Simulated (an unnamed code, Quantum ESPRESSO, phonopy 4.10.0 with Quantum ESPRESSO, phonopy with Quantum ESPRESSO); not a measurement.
# Gd (Gadolinium): frozen phonons in the unit cell, part 2 of 2

Aim: the zone-centre modes of Gd (Gadolinium) from the forces on displaced atoms, in more than one program.

unnamed code; DFT PBEsol, scalar-relativistic, plane waves, norm-conserving pseudopotentials, 4f in core (first level; the others are named where they enter).

So far. Step 5 (Reference phonons by linear response): The lowest optical mode at Γ lies at 55 cm⁻¹. Step 6 (Forces on displaced atoms, Quantum ESPRESSO PBEsol): The largest force component is 0.049 eV/Å.

## (7) From forces to phonons, Quantum ESPRESSO PBEsol

Level of this step: DFT PBEsol, scalar-relativistic, plane waves, PseudoDojo norm-conserving, 4f in core pseudopotentials (phonopy 4.10.0 with Quantum ESPRESSO).

Forces over shifts give the constants, symmetry fills in the rest, and the drift of the forces is removed so that the acoustic modes vanish at Γ.

The input, phonons.py:

```python
import numpy as np
import phonopy

ph = phonopy.load('phonopy_disp.yaml', produce_fc=False, is_nac=False)
f = np.load('forces.npy')
ph.forces = f - f.mean(axis=1, keepdims=True)
ph.produce_force_constants()
ph.symmetrize_force_constants()
ph.run_qpoints([[0, 0, 0]])
print('THz', np.round(ph.qpoints.frequencies[0], 3))
ph.set_irreps([0, 0, 0], degeneracy_tolerance=0.05)
ph.show_irreps()
```

The run is started by

```bash
> python phonons.py
```

Log:

```text
THz [0.    0.    0.    1.651 1.651 3.004]

-------------------------------
  Irreducible representations
-------------------------------
q-point: [0. 0. 0.]
Point group: 6/mmm
Point group at q-point: 6/mmm

Original rotation matrices:

     1         2         3         4         5         6
 --------  --------  --------  --------  --------  --------
  1  0  0  -1  0  0   1 -1  0  -1  1  0   0 -1  0   0  1  0
  0  1  0   0 -1  0   1  0  0  -1  0  0   1 -1  0  -1  1  0
  0  0  1   0  0 -1   0  0  1   0  0 -1   0  0  1   0  0 -1

     7         8         9        10        11        12
 --------  --------  --------  --------  --------  --------
 -1  0  0   1  0  0  -1  1  0   1 -1  0   0  1  0   0 -1  0
  0 -1  0   0  1  0  -1  0  0   1  0  0  -1  1  0   1 -1  0
  0  0  1   0  0 -1   0  0  1   0  0 -1   0  0  1   0  0 -1

    13        14        15        16        17        18
 --------  --------  --------  --------  --------  --------
  0 -1  0   0  1  0  -1  0  0   1  0  0  -1  1  0   1 -1  0
 -1  0  0   1  0  0  -1  1  0   1 -1  0   0  1  0   0 -1  0
  0  0 -1   0  0  1   0  0 -1   0  0  1   0  0 -1   0  0  1

    19        20        21        22        23        24
 --------  --------  --------  --------  --------  --------
  0  1  0   0 -1  0   1  0  0  -1  0  0   1 -1  0  -1  1  0
  1  0  0  -1  0  0   1 -1  0  -1  1  0   0 -1  0   0  1  0
  0  0 -1   0  0  1   0  0 -1   0  0  1   0  0 -1   0  0  1

Transformation matrix:

 1.000 -0.000  0.000
 0.000  1.000  0.000
 0.000  0.000  1.000

Rotation matrices after transformation matrix:

     E         i        C6        S3        C3        S6
 --------  --------  --------  --------  --------  --------
  1  0  0  -1  0  0   1 -1  0  -1  1  0   0 -1  0   0  1  0
  0  1  0   0 -1  0   1  0  0  -1  0  0   1 -1  0  -1  1  0
  0  0  1   0  0 -1   0  0  1   0  0 -1   0  0  1   0  0 -1

    C2        sgh       C3        S6        C6        S3
 --------  --------  --------  --------  --------  --------
 -1  0  0   1  0  0  -1  1  0   1 -1  0   0  1  0   0 -1  0
  0 -1  0   0  1  0  -1  0  0   1  0  0  -1  1  0   1 -1  0
  0  0  1   0  0 -1   0  0  1   0  0 -1   0  0  1   0  0 -1

   C2''       sgv       C2'       sgd      C2''       sgv
 --------  --------  --------  --------  --------  --------
  0 -1  0   0  1  0  -1  0  0   1  0  0  -1  1  0   1 -1  0
 -1  0  0   1  0  0  -1  1  0   1 -1  0   0  1  0   0 -1  0
  0  0 -1   0  0  1   0  0 -1   0  0  1   0  0 -1   0  0  1

    C2'       sgd      C2''       sgv       C2'       sgd
 --------  --------  --------  --------  --------  --------
  0  1  0   0 -1  0   1  0  0  -1  0  0   1 -1  0  -1  1  0
  1  0  0  -1  0  0   1 -1  0  -1  1  0   0 -1  0   0  1  0
  0  0 -1   0  0  1   0  0 -1   0  0  1   0  0 -1   0  0  1

Character table:

  1 (  -0.000): Not found. Try adjusting tolerance value in IRREPS.
    ( 3,   0.0) ( 3, 180.0) ( 2,   0.0) ( 2, 180.0) ( 0,   0.0) ( 0,   0.0)
    ( 1, 180.0) ( 1,   0.0) ( 0,   0.0) ( 0,   0.0) ( 2,   0.0) ( 2, 180.0)
    ( 1, 180.0) ( 1,   0.0) ( 1, 180.0) ( 1,   0.0) ( 1, 180.0) ( 1,   0.0)
    ( 1, 180.0) ( 1,   0.0) ( 1, 180.0) ( 1,   0.0) ( 1, 180.0) ( 1,   0.0)

  4 (   1.651): E2g
    ( 2,   0.0) ( 2,   0.0) ( 1, 180.0) ( 1, 180.0) ( 1, 180.0) ( 1, 180.0)
    ( 2,   0.0) ( 2,   0.0) ( 1, 180.0) ( 1, 180.0) ( 1, 180.0) ( 1, 180.0)
    ( 0,   0.0) ( 0,   0.0) ( 0,   0.0) ( 0,   0.0) ( 0,   0.0) ( 0,   0.0)
    ( 0,   0.0) ( 0,   0.0) ( 0,   0.0) ( 0,   0.0) ( 0,   0.0) ( 0,   0.0)

  6 (   3.004): B1g
    ( 1,   0.0) ( 1,   0.0) ( 1, 180.0) ( 1, 180.0) ( 1,   0.0) ( 1,   0.0)
    ( 1, 180.0) ( 1, 180.0) ( 1,   0.0) ( 1,   0.0) ( 1, 180.0) ( 1, 180.0)
    ( 1, 180.0) ( 1, 180.0) ( 1,   0.0) ( 1,   0.0) ( 1, 180.0) ( 1, 180.0)
    ( 1,   0.0) ( 1,   0.0) ( 1, 180.0) ( 1, 180.0) ( 1,   0.0) ( 1,   0.0)
```

Numbers from this step:

- highest optical zone-centre mode (no LO-TO term): 100.2 cm⁻¹
- lowest optical zone-centre mode: 55.07 cm⁻¹

No LO-TO term; unit eigenvectors of the mass-weighted matrix. Modes at Γ:

```
mode  frequency (cm⁻¹)
   1               0.0
   2               0.0
   3               0.0
   4              55.1
   5              55.1
   6             100.2
```

Displacements in mode 4 (55.1 cm⁻¹), the largest set to 1:
```
Gd1  0.00 -1.00  0.00
Gd2  0.00  1.00  0.00
```

Displacements in mode 6 (100.2 cm⁻¹), the largest set to 1:
```
Gd1  0.00  0.00  1.00
Gd2  0.00  0.00 -1.00
```

The highest optical mode goes from 99.5 cm⁻¹ in the first level to 100.2 cm⁻¹ in the same cell.

## (8) Side by side: unnamed-code PBEsol and Quantum ESPRESSO PBEsol PseudoDojo 44

Modes are matched by rank at each shared wavevector, so modes of unlike symmetry can be paired where their order differs.

Numbers from this step:

| Item | Value |
| --- | --- |
| root-mean-square difference | 0.44 cm⁻¹ |
| largest difference | 0.72 cm⁻¹ |

Mode numbers are those of the first run; the acoustic modes at Γ are left out. Frequencies side by side, by row:

```
q (reciprocal lattice)  mode  unnamed PBEsol (cm⁻¹)  Quantum ESPRESSO PBEsol PseudoDojo 44 (cm⁻¹)
                 0 0 0     4                 54.91                                         55.07
                 0 0 0     5                 54.91                                         55.07
                 0 0 0     6                 99.47                                         100.2
```

The largest difference on the solved modes is 0.72 cm⁻¹, 0.72 % of the first level's highest frequency.

## (9) The ladder

Results are set side by side.

Optical modes at the zone centre, no LO-TO term. Levels:

```csv
level,volume (Å³/atom),highest (cm⁻¹),median (cm⁻¹),lowest optical (cm⁻¹),imaginary modes,CPU time (s)
unnamed-code PBEsol,30.8,99.5,54.9,54.9,0,67.8
Quantum ESPRESSO PBEsol PseudoDojo 44,30.8,100.2,55.1,55.1,0,–
```

The highest mode spans 99.5 to 100.2 cm⁻¹ over the rows.

## (10) Outcome

```json
{
 "space group after relaxation": "P6_3/mmc",
 "volume per atom": "30.8 Å³",
 "highest and lowest optical mode, unnamed-code PBEsol": "100 and 55 cm⁻¹",
 "highest and lowest optical mode, Quantum ESPRESSO PBEsol PseudoDojo 44": "100 and 55 cm⁻¹",
 "highest optical zone-centre mode (no LO-TO term) (first level)": "99.5 cm⁻¹"
}
```

In words: With unnamed-code PBEsol the optical modes of Gd (Gadolinium) at the zone centre run from 55 to 99 cm⁻¹, so it is stable at Γ. In the first level's cell, Quantum ESPRESSO PBEsol PseudoDojo 44 misses unnamed-code PBEsol by 0.44 % of its highest frequency (root mean square). Where modes are paired by rank, a crossing of modes can hide larger changes than these shares show. No row of the table has an imaginary mode at the zone centre; other wavevectors were not solved. These are harmonic frequencies at zero temperature: anharmonic shifts and linewidths and thermal expansion are left out. Spin-orbit coupling is left out, which can matter for the heavy elements here. In a metal the frequencies hang on the k mesh and the smearing, most of all near Kohn anomalies. The 4f electrons are frozen in the core as for a trivalent ion, in files made for PBE, so their moments and any magnetic order are left out.

Wall times in the study that this comes from, which may hold more runs than are used here (PBEsol, Gd, 2 atoms), all on 2 threads of Arm Neoverse V2, shared host:

| program | run | k-mesh | cutoff | supercell | runs | wall time |
| --- | --- | --- | --- | --- | --- | --- |
| unnamed code | SCF | 6×6×4 | 707.5 eV | – | 1 | 1.1 s |
| unnamed code | cell relaxation | 12×12×6 | 707.5 eV | – | 2 | 17 to 19 s each |
| unnamed code | DFPT phonons | 12×12×6 | 707.5 eV | – | 1 | 34 s |

[Host names and launcher messages were left out of these logs when they were recorded.]

[Logs are printed without paths, hosts, clocks, repeated set-up lines and the standing remarks that a program may print on its own settings, such as how far it seeks lower states.]

[Hosts, paths, dates, database ids (printed as entryN), source tags and the programs' standing remarks are cut or masked in the printed files.]

[This study's Quantum ESPRESSO runs used version 7.5.]
